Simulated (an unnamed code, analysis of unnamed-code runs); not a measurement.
# V_O (site 2) in Li3VO4 (Pmn2_1), charge +1, part 2 of 2

Wanted: the geometry of V_O (site 2) at charge +1 in Li3VO4 (Pmn2_1), and the states that it brings. We take a cell of 64 host atoms with 1 O taken out.

unnamed code; plane-wave PAW DFT, r2SCAN; relaxation and single points of a defect supercell at fixed charge in a uniform background.

So far: Starting point; Relaxing the atoms, r2SCAN.

## (2) Relaxing the atoms, r2SCAN (continued)

Level of this step: plane-wave PAW DFT, r2SCAN; relaxation of all atoms of a defect supercell at fixed charge in a uniform background (unnamed code).

The steps of the relaxation:

```
step  energy less that of the first step (eV)  largest force component (eV/Å)
   1                                   0.0000                          6.4503
   2                                  -2.9359                          2.6245
   3                                  -3.9234                          0.4362
   4                                  -4.0298                          0.2373
   5                                  -4.0630                          0.0719
   6                                  -4.0657                          0.0117
   7                                  -4.0658                          0.0033
```

The atoms that moved most (Å, from the sites as typed, ahead of the random displacement, the mean shift of all atoms taken out):

```
atom      dx      dy      dz  length
Li20   0.000   0.053   0.570   0.572
 Li5  -0.270   0.192  -0.104   0.347
Li10   0.270   0.192  -0.104   0.347
 V30   0.000  -0.200  -0.056   0.207
 O54   0.000   0.000  -0.128   0.128
Li17   0.000   0.028  -0.094   0.098
 Li8  -0.045   0.031   0.024   0.060
Li11   0.045   0.031   0.024   0.060
```

The largest force component ends at 0.0033 eV/Å, within the tolerance of 0.01 eV/Å. The energy fell by 4.07 eV, counted from the randomly displaced start.

Neighbours of the ideal centre at the end:

```
atom  distance (Å)
 V30         1.931
 Li5         2.296
Li10         2.307
Li20         2.553
 O62         2.795
 O45         2.862
 O50         2.869
Li17         3.054
```

## (3) Single point

This run also reports how far each state near the gap is spread, and the spin density at the nuclei.

File qp1_M1.point/input.yaml:

```yaml
crystal:
  checkpoint: "../qp1_M1.relax_smeared.run"
  host: checkpoint
total_charge: 1
basis:
  ecutwfc: 500
  xc_grid: 2
hamiltonian:
  xc: r2scan
kpoints:
  mp_grid: { grid: [1, 1, 1] }
magnetization:
  spin_polarized: true
  initial_magnetization: 1
  spin_locking: { lock_magnetization: hard }
scf:
  occupations: { method: fermi_dirac, width: 0.01 }
  max_iter: 100
output:
  forces: true
  eigenvalues: true
  charged_corrections:
    epsilon: [3.25, 3.13, 3.33]
    static_epsilon: [6.65, 6.29, 7.7]
    defect_position: [0.370267, 0.554611, 0.315656]
  eigenstates: { localisation: true }
  populations: true
  efg: {}
  band_densities: [{ bands: [v1, v1] }, { bands: [c1, c1] }]
  write_density: true
  write_potential: true
  volumetric_format: npy
checkpoint:
  read: "../qp1_M1.relax_smeared.run"
  write: "../qp1_M1.point.run"
  compress: false
  write_wavefunctions: false
  write_every: 100000
```

Run with:

```sh
$ dft run input.yaml --threads 4 --pin off --max-ram 7536MiB --backend cpu --events-out ev --progress --plain --runs-dir out
```

Numbers of over 12 decimals in the logs are rounded to 6 here.

Output:

```text
[...]
crystal.checkpoint: the structure is that of <dir>, a `relax` run, at its step 7: its result, under r2scan at a charge of 1 e; 63 atoms read, 0 with a starting moment; crystal.structure_sha256 for this input is
[...]
Crystal: 63 atoms, lattice volume = 669.959 Å³
Basis set: ecut = 500 eV, 16981 PW (Γ), exchange–correlation on 144×144×144 points (8 copies of the dense FFT grid, shifted against one another)
Bands: 244, of which v1, the nominal top of the filled ones, is band 181 counted from 1 (180 counted from 0)
Symmetry: 1 space group operations
[...]
k-points: 1
[...]
Stability of the state it starts from, as read at its close in the collinear treatment: not read, because the mixer in use, unlike msr1, does not test its closes by its own steps (another_mixer); its run was given moments
Starting moments: Σ|m| = 1 μB on 63 of 63 sites; this step starts from the density that it was given
[...]
SCF iter   1: F=—  HF=-45968.919465 eV  |F-HF|=—  |Δ(HF+E_count)|=         —  Δρ=8.09e-7 (↑8.05e-7 ↓8.09e-7)  dr2=1.72e-8  dr2_τ=2.46e-10  dr2_m=1.08e-11  M=1.000 μB ∫|m|=1.249 μB  β_m=1.20  ethr=1.50e-11  ⟨swp⟩=3.5  Hψ=1191  notcnv=0
[...]
SCF iter   2: F=-45968.919465 eV  HF=-45968.919465 eV  |F-HF|=6.04e-10  |Δ(HF+E_count)|=  4.66e-10  Δρ=3.67e-7 (↑3.65e-7 ↓3.67e-7)  dr2=3.47e-9  dr2_τ=9.54e-11  dr2_m=1.81e-12  M=1.000 μB ∫|m|=1.249 μB  ethr=4.76e-12  ⟨swp⟩=6.0  Hψ=1828  notcnv=0
SCF 1 converged in 2 iterations: F = -45968.919465 eV  dr2 = 3.47e-9
[...]
this state was not tested for a lower state beside it, because the mixer in use, unlike msr1, does not test its closes by its own steps (another_mixer; see scf.mixing.algorithm and scf.lower_state_search)
SCF converged after 2 iterations
Magnetization: 1.0000 μB (181.0000 up, 180.0000 down)
Absolute magnetization: 1.2502 μB (∫|ρ↑−ρ↓|, with the PAW one-centre terms)
[...]
Per-site moments (μB) at R_I (Å): [(3.357107010713704e-5, 0.800640), (-8.97884119471783e-5, 0.799169), (-0.000135368, 0.801715), [... 60 left out ...]
Free energy (F): -45968.919465 eV
[...]
Internal energy: -45968.919465 eV  (E = F + TS)
E sigma→0 (E₀):  -45968.919465 eV
Fermi energy:    5.262774 (↑ 5.388114, ↓ 4.491230) eV
[...]
--- Forces (eV/Å), atoms counted from 1 ---
  atom   1  Li    -0.00037612    -0.00032527     0.00003038
  atom   2  Li    -0.00008220     0.00002120    -0.00004196
  [... 2 atoms left out ...]
  atom   5  Li     0.00049721    -0.00148036    -0.00030580
  [... 4 atoms left out ...]
  atom  10  Li    -0.00046718    -0.00160631    -0.00040113
  [... 6 atoms left out ...]
  atom  17  Li    -0.00020531    -0.00155925     0.00050012
  [... 2 atoms left out ...]
  atom  20  Li     0.00001569     0.00243922    -0.00037190
  [... 9 atoms left out ...]
  atom  30  V     -0.00117058     0.00120503    -0.00233484
  [... 6 atoms left out ...]
  atom  37  O     -0.00022333    -0.00029636     0.00113920
  atom  38  O      0.00028608    -0.00002936     0.00096263
  [... 6 atoms left out ...]
  atom  45  O     -0.00003615    -0.00039965     0.00022343
  [... 4 atoms left out ...]
  atom  50  O      0.00076743    -0.00080708     0.00050671
  [... 11 atoms left out ...]
  atom  62  O      0.00021924     0.00023277     0.00044449
  [... 1 atom left out ...]
  max |Σ_I F_I| component: 1.01e-3 eV/Å
--- PAW observables at the nuclei: V_zz in 10²¹ V/m², potentials from the cell's mean, atoms counted from 1 ---
  [... 8 lines on atoms farther from the defect left out ...]
  atom   5  Li V_zz =    +0.376328   η = 0.1538   by run symmetry: allowed
            electrostatic potential = -168.286976 V   contact ρ = 94.235423 e/Å³   contact ρ_s (e/Å³): all electrons +0.000644, valence +0.000530
  [... 8 lines on atoms farther from the defect left out ...]
  atom  10  Li V_zz =    +0.376298   η = 0.1541   by run symmetry: allowed
[...]
atom  17  Li V_zz =    -0.095946   η = 0.6664   by run symmetry: allowed
[...]
atom  20  Li V_zz =    +0.278245   η = 0.6004   by run symmetry: allowed
[...]
atom  30  V  V_zz =   +12.569826   η = 0.1606   by run symmetry: allowed
[...]
atom  37  O  V_zz =    +2.137945   η = 0.2489   by run symmetry: allowed
[...]
atom  38  O  V_zz =    +2.137936   η = 0.2491   by run symmetry: allowed
[...]
atom  45  O  V_zz =    +3.650522   η = 0.5421   by run symmetry: allowed
[...]
atom  50  O  V_zz =    +3.650688   η = 0.5417   by run symmetry: allowed
[...]
atom  62  O  V_zz =    +3.806055   η = 0.6893   by run symmetry: allowed
[...]
F Makov-Payne    = n/a  (the rows are of the electrons' constant alone; dft place-levels tells what screens the charge)
[...]
--- Band table (eV) ---
[...]
--- Löwdin populations: 63 sites ---
  site symbol       q [e]    m [muB]
     0     Li      2.2465     0.0001
     1     Li      2.2476     0.0013
  [... 2 atoms left out ...]
     4     Li      2.2346     0.0141
  [... 4 atoms left out ...]
     9     Li      2.2346     0.0141
  [... 6 atoms left out ...]
    16     Li      2.2505     0.0045
  [... 2 atoms left out ...]
    19     Li      2.2345     0.0077
  [... 9 atoms left out ...]
    29      V     11.7362     0.9798
  [... 6 atoms left out ...]
    36      O      6.8687     0.0044
    37      O      6.8687     0.0044
  [... 6 atoms left out ...]
    44      O      6.8177    -0.0291
  [... 4 atoms left out ...]
    49      O      6.8176    -0.0291
  [... 11 atoms left out ...]
    61      O      6.8122    -0.0351
  [... 1 atom left out ...]
  spilling = 0.005770 (of n_electrons = 361.000000)
--- Band densities, each state counted as filled ---
  window                                       electrons  max residual (eV)  cut levels
  bands: [v1, v1]                    1.000000 + 1.000000             3.7e-5           0
  bands: [c1, c1]                    1.000000 + 1.000000             3.7e-5           0
```

The job ended after 21 s (4 threads of Intel Xeon Platinum 8488C (Sapphire Rapids), shared host; peak memory 1.7 GiB; 76 s of CPU time).

States next to the filling edge at the first k-point, on the run's own zero (eigenstates.tsv). The participation number counts the atoms that a state is spread over, of 63; bands count from 0.

```
spin  band  energy (eV)  occupation  participation  largest share on  share
down   174        2.497        1.00           18.7               O42   0.10
down   175        2.535        1.00           26.5               O55   0.06
down   176        2.542        1.00           22.3               O53   0.09
down   177        2.598        1.00           21.6               O46   0.08
down   178        2.618        1.00           16.3               O53   0.15
down   179        2.627        1.00           17.3               O46   0.13
down   180        6.352        0.00            2.5               V30   0.63
down   181        6.938        0.00            1.8               V30   0.73
down   182        6.978        0.00            2.0               V30   0.69
down   183        7.157        0.00            4.1               V31   0.46
down   184        7.159        0.00            4.7               V31   0.43
  up   175        2.531        1.00           26.4               O34   0.06
  up   176        2.541        1.00           23.0               O53   0.09
  up   177        2.597        1.00           21.5               O46   0.08
  up   178        2.616        1.00           16.2               O53   0.15
  up   179        2.626        1.00           17.4               O46   0.13
  up   180        4.174        1.00            2.0               V30   0.70
  up   181        6.603        0.00            1.9               V30   0.72
  up   182        6.643        0.00            1.9               V30   0.71
  up   183        7.149        0.00            7.5               V31   0.27
  up   184        7.156        0.00            4.8               V31   0.42
  up   185        7.180        0.00            6.8               V31   0.33
```

Under r2SCAN at the zone centre alone, the highest filled state is spin up, spread over 2 of 63 atoms, and the lowest empty one, 2.18 eV above it, is spin down, spread over 2 of 63 atoms.

Valence electrons by atom (Löwdin), nearest atoms first, with the excess over far atoms of the same element, which can also hold differences between inequivalent host sites (the log counts sites from 0):

```
atom  distance from the centre (Å)  electrons  excess
 V30                          1.93     11.736   0.166
 Li5                          2.30      2.235  -0.011
Li10                          2.31      2.235  -0.011
Li20                          2.55      2.235  -0.011
 O62                          2.80      6.812  -0.035
 O45                          2.86      6.818  -0.029
 O50                          2.87      6.818  -0.029
Li17                          3.05      2.251   0.005
```

The largest moments in the atoms' spheres: V30 0.49, O62 -0.04, O50 -0.03, O45 -0.03, O61 0.00, O38 0.00 μB.

Isotropic hyperfine couplings from the contact spin densities (Fermi contact term with core polarisation, no dipolar part), the largest:

```
atom  isotope  distance from the centre (Å)  contact spin density (e/Å³)  A (MHz)
 V30      51V                          1.93                         6.36   1109.7
 O61      17O                          3.15                       0.0788     -7.1
 V31      51V                          4.68                       0.0310      5.4
 O41      17O                          3.16                       0.0387     -3.5
 O33      17O                          3.16                       0.0387     -3.5
 O38      17O                          3.15                       0.0355     -3.2
 O37      17O                          3.13                       0.0355     -3.2
 O62      17O                          2.80                      -0.0309      2.8
 O50      17O                          2.87                      -0.0258      2.3
 O45      17O                          2.86                      -0.0257      2.3
```

Spin density in the bc plane at fractional x = 0.370, through the centre, with atoms of Li and O within 0.45 Å of it.

Ten even steps from '_' (-0.03 × 1e-2 e/Å³) to '@' (3.95 × 1e-2 e/Å³), each cell a mean:
```
______________________________________________________
______________________________________________________
______________________________________________________
______________________________________________________
______________________________________________________
______________________________________________________
______________________________________________________
______________________________________________________
______________________________________________________
______________________________________________________
__________________________________________::..________
__________________________________________..__________
______________________________________________________
____________________________..........________________
__________________________..::--==--::..______________
________________________..::==**##**==::..____________
______________________..::--**@@@@%%==::..____________
______________________..::==**@@@@##==..______________
________________________..--++****==::________________
________________________..::------..__________________
__________________________........____________________
________________..::__________________________________
__________________..__________________________________
______________________________________________________
```
Columns run along b (9.6 Å), rows up along c (9.6 Å). Atoms in or near the plane, at fractional coordinates: Li at (0.13, 0.46), Li at (0.63, 0.95), Li at (0.35, 0.29), Li at (0.88, 0.79), Li at (0.13, 0.04), Li at (0.64, 0.58), Li at (0.38, 0.71), Li at (0.89, 0.21), O at (0.33, 0.09), O at (0.83, 0.58), O at (0.06, 0.81).

Valence density in the bc plane at fractional x = 0.370, through the centre, with atoms of Li and O within 0.45 Å of it. It is the smooth field of the valence electrons, not physical close to the nuclei.

Values in e/Å³, 13 rows by 16 columns, each cell a mean:
```
0.1 0.4 0.2 0.1 0.2 0.2 0.1 0.2 0.2 0.5 3.0 0.4 0.1 0.0 0.0 0.0
1.6 2.3 0.4 0.1 0.0 0.0 0.1 0.4 0.4 0.1 0.1 0.1 0.1 0.1 0.0 0.2
4.1 4.3 0.6 0.1 0.0 0.1 0.4 0.2 0.1 0.0 0.0 0.1 0.1 1.0 0.8 0.5
0.6 0.5 0.1 0.1 0.1 0.5 3.2 0.5 0.1 0.0 0.0 0.0 0.1 0.6 0.3 0.2
0.0 0.0 0.1 0.2 0.4 0.2 0.2 0.1 0.1 0.1 0.1 0.1 0.6 0.9 0.2 0.1
0.0 0.0 0.1 0.2 0.3 0.1 0.0 0.1 0.1 0.8 0.6 0.4 3.2 3.3 0.5 0.1
0.1 0.4 2.9 0.4 0.1 0.0 0.0 0.0 0.0 0.2 0.1 0.2 0.9 0.8 0.2 0.1
0.4 0.2 0.7 0.1 0.1 0.0 0.0 0.0 0.0 0.0 0.0 0.0 0.1 0.1 0.1 0.3
0.3 0.1 0.0 0.1 0.2 0.2 0.0 0.0 0.0 0.0 0.0 0.0 0.0 0.0 0.1 0.3
0.1 0.0 0.0 0.1 0.4 1.1 0.1 0.0 0.0 0.0 0.0 0.0 0.0 0.2 2.0 0.5
0.1 0.1 0.0 0.1 0.2 0.3 0.1 0.0 0.0 0.0 0.0 0.1 0.2 0.3 1.7 0.3
0.1 0.1 0.1 0.3 2.0 2.6 0.5 0.1 0.0 0.0 0.1 0.3 0.5 0.2 0.1 0.1
0.1 1.4 0.8 0.4 2.2 2.2 0.4 0.1 0.0 0.1 0.7 0.3 0.2 0.1 0.0 0.0
```
Columns run along b (9.6 Å), rows up along c (9.6 Å). Atoms in or near the plane, at fractional coordinates: Li at (0.13, 0.46), Li at (0.63, 0.95), Li at (0.35, 0.29), Li at (0.88, 0.79), Li at (0.13, 0.04), Li at (0.64, 0.58), Li at (0.38, 0.71), Li at (0.89, 0.21), O at (0.33, 0.09), O at (0.83, 0.58), O at (0.06, 0.81).

Electrostatic potential energy in the bc plane at fractional x = 0.370, through the centre, with atoms of Li and O within 0.45 Å of it. With pseudopotentials it is smooth inside the atoms' cores, unlike the true potential.

Values in eV, 13 rows by 16 columns, each cell a mean:
```
  6  -2   3   8   9   8   8   9   8  -4 -18  -3   8   9   9   8
 -5 -10   6   9   9   9   8   8   8   6   4   7   9   7   6   8
-21 -20   4   9   9   5  -1   3   8   9   9   9   6  -9  -7   4
  4   5   8   9   8  -4 -20  -4   8   9   9   8   5  -6  -1   8
  9   9   9   9   8   5   1   6   8   6   5   7   3   0   8   9
  9   7   4   6   8   9   9   9   5 -10  -8   4 -19 -19   6   9
  8  -2 -19  -4   8   9   9   8   5  -1   2   7   1   2   8   9
  7   2  -5   4   8   9   8   8   7   7   7   9   9   9   9   8
  8   9   8   8   5   1   5   7   8   8   8   9   9   8   7   7
  8   9   9   7  -5 -13   2   7   8   7   7   8   8   2 -14  -4
  8   9   9   7   4   3   7   8   8   8   8   9   8   1 -12   0
  8   5   5   7  -9 -14   6   9   9   9   8   8   7   8   7   8
  4 -13  -8   6 -12 -11   7   8   8   4  -5   2   8   9   9   9
```
Columns run along b (9.6 Å; values clipped at the 3rd and 97th percentile), rows up along c (9.6 Å). Atoms in or near the plane, at fractional coordinates: Li at (0.13, 0.46), Li at (0.63, 0.95), Li at (0.35, 0.29), Li at (0.88, 0.79), Li at (0.13, 0.04), Li at (0.64, 0.58), Li at (0.38, 0.71), Li at (0.89, 0.21), O at (0.33, 0.09), O at (0.83, 0.58), O at (0.06, 0.81).

From the caveats of place-levels on the r2SCAN run of this state at the zone centre alone, each cut to its opening words:

- charge +1 (1 μB): its only k-point is the zone centre, where a defect's energies can be off by tenths of an eV or more
- charge +1 (1 μB): the far atoms show a dipole or second moment of the defect's charge, for which the correction takes or leaves out 0.066 eV: further moments aren't read, and [...]
- charge +1 (1 μB): flagged: stability check not made

## (4) What came out

```json
{
 "charge": "+1",
 "total moment": "1.00 μB, locked in the input",
 "energy gained in the first finished relaxation of this state as set up": "4.07 eV, from the randomly displaced start",
 "largest displacement from the ideal sites": "0.57 Å",
 "atoms nearest to the centre": "V 1.93, Li 2.30, Li 2.31, Li 2.55, O 2.80, O 2.86, O 2.87 Å",
 "highest filled state at the first k-point": "spin up, spread over 2 of 63 atoms",
 "lowest empty state at the first k-point": "2.18 eV above it, spin down, spread over 2 of 63 atoms",
 "largest contact hyperfine coupling": "1110 MHz (51V, V30)"
}
```

In words: At charge +1 the cell relaxes by 4.07 eV from its start (a figure that depends in part on that start) in its first finished relaxation; after the last one (r2SCAN) atoms stand up to 0.57 Å from the ideal sites; at the first k-point the highest filled state is spread over 2 of 63 atoms and the lowest empty one lies 2.18 eV above it. place-levels (r2SCAN) holds charge +1 at 1 μB. The energy fell by 4.066 eV from the randomly displaced start; against the sites as typed, Li20 ends farthest off, by 0.57 Å, once the mean shift is taken out. Against a neutral run at the same places, place-levels reads the difference in charge as narrow (1.23 Å where it is widest against the cell, wide from 1.26 Å); the carrier so read can be that of either run. Keep in mind: sampling at the zone centre alone can move energies of charged and open-shell states by tenths of an eV or more in cells of this size; r2SCAN makes the gap too small and tends to spread out bound carriers.

[Logs are printed without paths, hosts, clocks, repeated set-up lines and the standing remarks that a program may print on its own settings, such as how far it seeks lower states.]

[Hosts, paths, dates, database ids (printed as entryN), source tags and the programs' standing remarks are cut or masked in the printed files.]

[A defect's name tells the site on which it was built; relaxed atoms can leave that site.]

[For some hosts the program warned that the k-mesh of the response run may be too coarse for force constants and the static dielectric constant; such warnings are not shown here.]
